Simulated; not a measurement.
# Charge state +1 of Se_H in BeH2 (Ibam), part 2 of 2

How does the lattice of BeH2 (Ibam) respond to Se_H at charge +1, and which states lie at the filling edge? The model is a cell of 72 host atoms with 1 H taken out and 1 Se put in.

Plane-wave PAW DFT, PBEsol; relaxation and single points of a defect supercell at fixed charge in a uniform background.

So far: The structure; Geometry, PBEsol.

## Step 2: Geometry, PBEsol (continued)

Level of this step: plane-wave PAW DFT, PBEsol; relaxation of all atoms of a defect supercell at fixed charge in a uniform background.

Step by step (22 of 32):

| step | energy less that of the first step (eV) | largest force component (eV/Å) |
| --- | --- | --- |
| 1 | 0.0000 | 22.2748 |
| 2 | -7.1155 | 9.8722 |
| 4 | -10.7797 | 0.9540 |
| 5 | -11.0318 | 0.3328 |
| 7 | -11.5167 | 0.7280 |
| 8 | -11.9563 | 0.5408 |
| 10 | -12.4643 | 0.6114 |
| 11 | -12.7268 | 0.4592 |
| 13 | -13.0269 | 0.1511 |
| 14 | -13.1066 | 0.4718 |
| 16 | -13.1858 | 0.3560 |
| 17 | -13.2154 | 0.3661 |
| 19 | -13.3172 | 0.2772 |
| 20 | -13.3792 | 0.3731 |
| 22 | -13.4557 | 0.2653 |
| 23 | -13.4719 | 0.2695 |
| 25 | -13.4635 | 0.1491 |
| 26 | -13.4926 | 0.0272 |
| 28 | -13.4951 | 0.0363 |
| 29 | -13.4991 | 0.1291 |
| 31 | -13.5030 | 0.0202 |
| 32 | -13.5034 | 0.0170 |

Relaxation step 25 was tried and not accepted.

The atoms that moved most (Å, from the sites as typed, ahead of the random displacement, the mean shift of all atoms taken out):

| atom | dx | dy | dz | length |
| --- | --- | --- | --- | --- |
| H26 | -0.932 | -1.603 | 0.468 | 1.913 |
| Se55 | 0.049 | 0.149 | -1.556 | 1.564 |
| H35 | -0.397 | 0.662 | 0.509 | 0.925 |
| Be18 | -0.236 | -0.317 | -0.777 | 0.871 |
| H48 | 0.040 | 0.269 | 0.669 | 0.722 |
| H58 | 0.415 | -0.428 | 0.382 | 0.708 |
| H39 | -0.361 | 0.538 | -0.002 | 0.648 |
| H33 | 0.211 | 0.323 | 0.436 | 0.582 |

The largest force component ends at 0.0170 eV/Å, within the tolerance of 0.02 eV/Å. The energy fell by 13.50 eV, counted from the randomly displaced start.

Neighbours of Se55 at the end:

| atom | distance (Å) |
| --- | --- |
| H26 | 1.491 |
| Be7 | 2.205 |
| Be14 | 2.267 |
| Be23 | 2.315 |
| H33 | 2.571 |
| H70 | 2.705 |
| H43 | 2.758 |
| H39 | 2.810 |
| H35 | 2.854 |

Among the atoms that came to bonding distance: H26–Se55 1.49 Å (from 2.73).

## Step 3: Single point

The relaxed structure is kept and the sampling changed to a 2×2×2 shifted mesh. This run also reports how far each state near the gap is spread.

The sampling is now a 2×2×2 shifted mesh.

Input file qp1.point/input.yaml:

```yaml
crystal:
  checkpoint: "../qp1.relax.run"
  host: checkpoint
total_charge: 1
basis:
  ecutwfc: 420
  xc_grid: 2
hamiltonian:
  xc: pbesol
kpoints:
  mp_grid: { grid: [2, 2, 2], shift: [0.5, 0.5, 0.5] }
scf:
  occupations: { method: fermi_dirac, width: 0.01 }
  max_iter: 100
output:
  forces: true
  eigenvalues: true
  charged_corrections:
    epsilon: [3.63, 3.74, 3.59]
    static_epsilon: [4.37, 5.16, 5.26]
    defect_position: [0.53931, 0.46069, 0.280419]
  eigenstates: { localisation: true }
  populations: true
  band_densities: [{ bands: [v1, v1] }, { bands: [c1, c1] }]
  write_density: true
  write_potential: true
  volumetric_format: npy
checkpoint:
  read: "../qp1.relax.run"
  write: "../qp1.point.run"
  compress: false
  write_wavefunctions: false
  write_every: 100000
```

Run with:

```
$ dft run input.yaml --threads 4 --pin off --max-ram 7536MiB --backend cpu --events-out ev --progress --plain --runs-dir out
```

Numbers of over 12 decimals in the logs are rounded to 6 here.

Log:

```text
[...]
crystal.checkpoint: the structure is that of <dir>, a `relax` run, at its step 32: its result, under pbesol at a charge of 1 e; 72 atoms read, 0 with a starting moment; crystal.structure_sha256 for this input is
[...]
Crystal: 72 atoms, lattice volume = 527.207 Å³
Basis set: ecut = 420 eV, 10305 PW (Γ), exchange–correlation on 160×120×144 points (8 copies of the dense FFT grid, shifted against one another)
Bands: 127, of which v1, the nominal top of the filled ones, is band 55 counted from 1 (54 counted from 0)
Symmetry: 1 space group operations
[...]
k-points: 4 of 8 (time reversal used)
[...]
iter 1 solved again at ethr=2.03e-6 eV; its pass at ethr=3.10e-3 eV (dr2=2.23e-3 eV) is discarded
[...]
SCF iter   6: F=-8331.804790 eV  HF=-8331.804790 eV  |F-HF|=7.91e-9  |Δ(HF+E_count)|=   7.90e-8  Δρ=1.09e-6  dr2=7.53e-9  ethr=9.09e-11  ⟨swp⟩=11.0  Hψ=2181  notcnv=0
SCF 1 converged in 6 iterations: F = -8331.804790 eV  dr2 = 7.53e-9
[...]
SCF converged after 6 iterations
Free energy (F): -8331.804790 eV
[...]
Internal energy: -8331.804790 eV  (E = F + TS)
E sigma→0 (E₀):  -8331.804790 eV
Fermi energy:    2.335079 eV
[...]
--- Forces (eV/Å), atoms counted from 1 ---
  atom   1  Be     0.02073014    -0.00580118     0.04156188
  atom   2  Be    -0.00397113     0.01714421     0.02754415
  [... 11 atoms left out ...]
  atom  14  Be     0.00472053    -0.01535838    -0.02398114
  [... 8 atoms left out ...]
  atom  23  Be    -0.00956784    -0.00970939    -0.04744627
  [... 2 atoms left out ...]
  atom  26  H      0.01606885     0.01724719     0.01852210
  [... 6 atoms left out ...]
  atom  33  H     -0.01191164    -0.02250946    -0.01146664
  [... 7 atoms left out ...]
  atom  41  H     -0.01216716    -0.00580391     0.00352075
  [... 1 atom left out ...]
  atom  43  H     -0.03475688    -0.01315966    -0.00191668
  [... 11 atoms left out ...]
  atom  55  Se    -0.03476043     0.01065253     0.10168940
  [... 4 atoms left out ...]
  atom  60  H      0.02162891    -0.00416444     0.01326995
  [... 3 atoms left out ...]
  atom  64  H      0.02054667     0.02208845    -0.00302872
  [... 1 atom left out ...]
  atom  66  H     -0.00137764    -0.01441986     0.01813667
  [... 6 atoms left out ...]
  max |Σ_I F_I| component: 2.97e-5 eV/Å
[...]
F Makov-Payne    = n/a  (the rows are of the electrons' constant alone; dft place-levels tells what screens the charge)
[...]
--- Band table (eV) ---
[...]
[... further k-points left out ...]
--- Löwdin populations: 72 sites ---
  site symbol       q [e]
     0     Be      0.5808
     1     Be      0.5946
  [... 11 atoms left out ...]
    13     Be      0.5892
  [... 8 atoms left out ...]
    22     Be      0.5894
  [... 2 atoms left out ...]
    25      H      0.9118
  [... 6 atoms left out ...]
    32      H      1.5889
  [... 7 atoms left out ...]
    40      H      1.5801
  [... 1 atom left out ...]
    42      H      1.5649
  [... 11 atoms left out ...]
    54     Se     16.5656
  [... 4 atoms left out ...]
    59      H      1.5943
  [... 3 atoms left out ...]
    63      H      1.5643
  [... 1 atom left out ...]
    65      H      1.5595
  [... 6 atoms left out ...]
  spilling = 0.055861 (of n_electrons = 110.000000)
--- Band densities, each state counted as filled ---
  window                                       electrons  max residual (eV)  cut levels
  bands: [v1, v1]                               2.000000             3.1e-9           0
  bands: [c1, c1]                               2.000000             1.1e-4           0
```

Wall time 28 s (4 threads of Arm Neoverse N1, shared host); peak memory 1.6 GiB.

Reading the cycles: dr2 is the Hartree energy of the density residual (eV), the measure of convergence; HF is the Harris–Foulkes estimate of the energy, which meets the free energy F at convergence.

Under PBEsol at a 2×2×2 shifted mesh the largest force component on this structure is 0.10 eV/Å, so it isn't at rest in these settings.

States next to the filling edge at the first k-point, on the run's own zero (eigenstates.tsv). The participation number counts the atoms that a state is spread over, of 72; bands count from 0.

| spin | band | energy (eV) | occupation | participation | largest share on | share |
| --- | --- | --- | --- | --- | --- | --- |
| both | 49 | -0.893 | 2.00 | 44.0 | H36 | 0.06 |
| both | 50 | -0.807 | 2.00 | 39.0 | Se55 | 0.07 |
| both | 51 | -0.719 | 2.00 | 45.9 | H47 | 0.04 |
| both | 52 | -0.618 | 2.00 | 40.4 | H50 | 0.07 |
| both | 53 | -0.283 | 2.00 | 13.8 | Se55 | 0.23 |
| both | 54 | 0.158 | 2.00 | 12.2 | Se55 | 0.24 |
| both | 55 | 4.461 | 0.00 | 27.4 | Be18 | 0.13 |
| both | 56 | 4.889 | 0.00 | 37.7 | Se55 | 0.06 |
| both | 57 | 4.994 | 0.00 | 46.6 | Se55 | 0.06 |
| both | 58 | 5.243 | 0.00 | 59.2 | Be14 | 0.03 |
| both | 59 | 5.309 | 0.00 | 55.5 | Be14 | 0.04 |

Under PBEsol at the first k-point of a 2×2×2 shifted mesh, the highest filled state is spread over 12 of 72 atoms, and the lowest empty one, 4.30 eV above it, is spread over 27 of 72 atoms.

Löwdin populations of the atoms near the centre, and their excess over far atoms of the same element, which can also hold differences between inequivalent host sites (the log counts sites from 0):

| atom | distance from the centre (Å) | electrons | excess |
| --- | --- | --- | --- |
| Se55 | 1.56 | 16.566 | - |
| Be14 | 1.67 | 0.589 | 0.011 |
| Be23 | 1.72 | 0.589 | 0.011 |
| H66 | 1.96 | 1.560 | -0.016 |
| H60 | 2.20 | 1.594 | 0.019 |
| H43 | 2.26 | 1.565 | -0.011 |
| H64 | 2.47 | 1.564 | -0.011 |
| H26 | 2.47 | 0.912 | -0.664 |

Smooth density of the highest filled band in the ab plane at fractional z = 0.280, through the centre, with atoms of Be and H within 0.45 Å of it.

Ten even steps from '0' (0.00 Å⁻³) to '9' (0.17 Å⁻³), each cell a mean:
```
000000000000000000000000000000000
000000100000000000000000000000000
000000000000000000000000000000000
000000000000000000000000000000000
000000000000000000000000000000000
000000000000000000000000000000000
000000000000000000000000000000000
000000000000000000000000000000000
000000001100000000000000000000000
000000001110000000000000000000000
000000000110000000000000000000000
000000000000000000000000000000000
000000000000000010000000000000000
000000000000000122110000000000000
000000000000000135431000000000000
000000000000000037863100000000000
000000000000000026985200000000000
000000000000000014785200000000000
000000000000000001354200000000000
000000000000000000122100000000000
000000000000000000001000000000111
000000000000000000000000011000011
100000000000000000000000011000001
000000000000000000000000001000000
```
Columns run along a (11.6 Å), rows up along b (8.5 Å). Atoms in or near the plane, at fractional coordinates: Be at (0.71, 0.09), Be at (0.34, 0.64), Be at (0.12, 0.89), H at (0.18, 0.94), H at (0.47, 0.25), H at (0.35, 0.99), H at (0.96, 0.52), H at (0.53, 0.97), H at (0.15, 0.50), H at (0.73, 0.41), H at (0.72, 0.91), H at (0.30, 0.57).

Smooth density of the lowest empty band in the ab plane at fractional z = 0.280, through the centre, with atoms of Be and H within 0.45 Å of it.

Ten steps, logarithmic in the rise over the least value, from '0' (0.01 × 1e-2 Å⁻³) to '9' (4.08 × 1e-2 Å⁻³), each cell a mean:
```
222235543324688648876432233322122
222113443222567744776431343322222
222111222111356652355421344432222
222111122222224442123310245432211
111112233332211222001210134443211
111112234443221110001100023443211
001111223454333322111110013333221
000111112355355543322210001233221
000011111234467665443321000122221
100011222223578776544332100012221
111111222223578876654443210011222
222221112223467777655443321001223
332221111111245676655433221001233
333211000111112455655432211001123
333210000012343334555432222101123
222210000013567643344443233321122
221100000113579874334443334432211
111000000123479985312344334443321
100000001233457885322334333444321
100111101344444453233444333333332
101122211355543222334544333222232
111223322356764244445554333221122
211234433356776356655554333221112
222234443346787558865443333321112
```
Columns run along a (11.6 Å), rows up along b (8.5 Å). Atoms in or near the plane, at fractional coordinates: Be at (0.71, 0.09), Be at (0.34, 0.64), Be at (0.12, 0.89), H at (0.18, 0.94), H at (0.47, 0.25), H at (0.35, 0.99), H at (0.96, 0.52), H at (0.53, 0.97), H at (0.15, 0.50), H at (0.73, 0.41), H at (0.72, 0.91), H at (0.30, 0.57).

Valence density in the ab plane at fractional z = 0.280, through the centre, with atoms of Be and H within 0.45 Å of it. It is the smooth field of the valence electrons, not physical close to the nuclei.

Ten even steps from '0' (0.0 e/Å³) to '9' (1.5 e/Å³), each cell a mean:
```
111137731124311249720001221000001
111125852111211124520001231000000
111112442100000001110000132100000
122111111100000000000000011100000
012210000000000000000000000000000
001111000011100000000000000000000
000111111111110000000000000000000
000111122111111000000000000000000
001111235421011000000000000001000
012221136642001000000000000002211
113553113442111000000000000002332
112585211121111100000000100001232
111255210000011111000001211000112
111112100000012222100001342100001
000000000000012344210000254200000
000000000000013456421000124310000
000000000000025666542100012210000
000000000000015865543100001111000
000000000000002453332210000011100
000000000000000111111111100011210
000000000000000000001111111011332
100000000111001110000011111001233
210010000232111221000001111000123
211123211255211356200001111000011
```
Columns run along a (11.6 Å), rows up along b (8.5 Å). Atoms in or near the plane, at fractional coordinates: Be at (0.71, 0.09), Be at (0.34, 0.64), Be at (0.12, 0.89), H at (0.18, 0.94), H at (0.47, 0.25), H at (0.35, 0.99), H at (0.96, 0.52), H at (0.53, 0.97), H at (0.15, 0.50), H at (0.73, 0.41), H at (0.72, 0.91), H at (0.30, 0.57).

From the caveats of place-levels on the PBEsol run of this state at a 2×2×2 shifted mesh, each cut to its opening words:

- charge +1: it parts from the run at its places by a charge that spreads by about 1.7 Å along one vector (1.1 Å or more is wide), by its potential at epsilon [3.63, 3.74, [...]
- charge +1: the far atoms show a dipole or second moment of the defect's charge, for which the correction takes or leaves out 0.158 eV: further moments aren't read, and [...]
- charge +1: its sublattices stand up to 0.2304 Å off the host's, which by the two runs' forces adds about +0.03 eV to its energy against the host's, and moves the band [...]

## Step 4: Outcome

| Property | Result |
| --- | --- |
| charge | +1 |
| total moment | none, the run has no spin polarisation |
| energy gained in the first finished relaxation of this state as set up | 13.50 eV, from the randomly displaced start |
| largest displacement from the ideal sites | 1.91 Å |
| neighbours of Se55 | H 1.49, Be 2.20, Be 2.27, Be 2.31, H 2.57, H 2.70, H 2.76 Å |
| move of Se55 off its site | 1.56 Å |
| highest filled state at the first k-point | spread over 12 of 72 atoms |
| lowest empty state at the first k-point | 4.30 eV above it, spread over 27 of 72 atoms |

What this shows: At charge +1 the cell relaxes by 13.50 eV from its start (a figure that depends in part on that start) in its first finished relaxation; after the last one (PBEsol) atoms stand up to 1.91 Å from the ideal sites; at the first k-point the highest filled state is spread over 12 of 72 atoms and the lowest empty one lies 4.30 eV above it. place-levels (PBEsol) holds charge +1 at 0 μB, and puts (+1/0) at 3.32 eV (no change of the lowest state) above the valence top, with a gap of 4.83 eV. The energy fell by 13.503 eV from the randomly displaced start; against the sites as typed, H26 ends farthest off, by 1.91 Å, once the mean shift is taken out. Se55 ends 1.56 Å from where it was put, so the defect's name tells the start alone. Against a neutral run at the same places, place-levels reads the difference in charge as wide (1.69 Å where it is widest against the cell, wide from 1.13 Å); the carrier so read can be that of either run. Keep in mind: the images are only 8.0 Å apart; PBEsol makes the gap too small and tends to spread out bound carriers; force components of up to 0.10 eV/Å remain in a run at the final settings.

[Logs are printed without paths, hosts, clocks, repeated set-up lines and the standing remarks that a program may print on its own settings, such as how far it seeks lower states.]

[Hosts, paths, dates, database ids (printed as entryN), source tags and the programs' standing remarks are cut or masked in the printed files.]

[A defect's name tells the site on which it was built; relaxed atoms can leave that site.]

[For some hosts the program warned that the k-mesh of the response run may be too coarse for force constants and the static dielectric constant; such warnings are not shown here.]
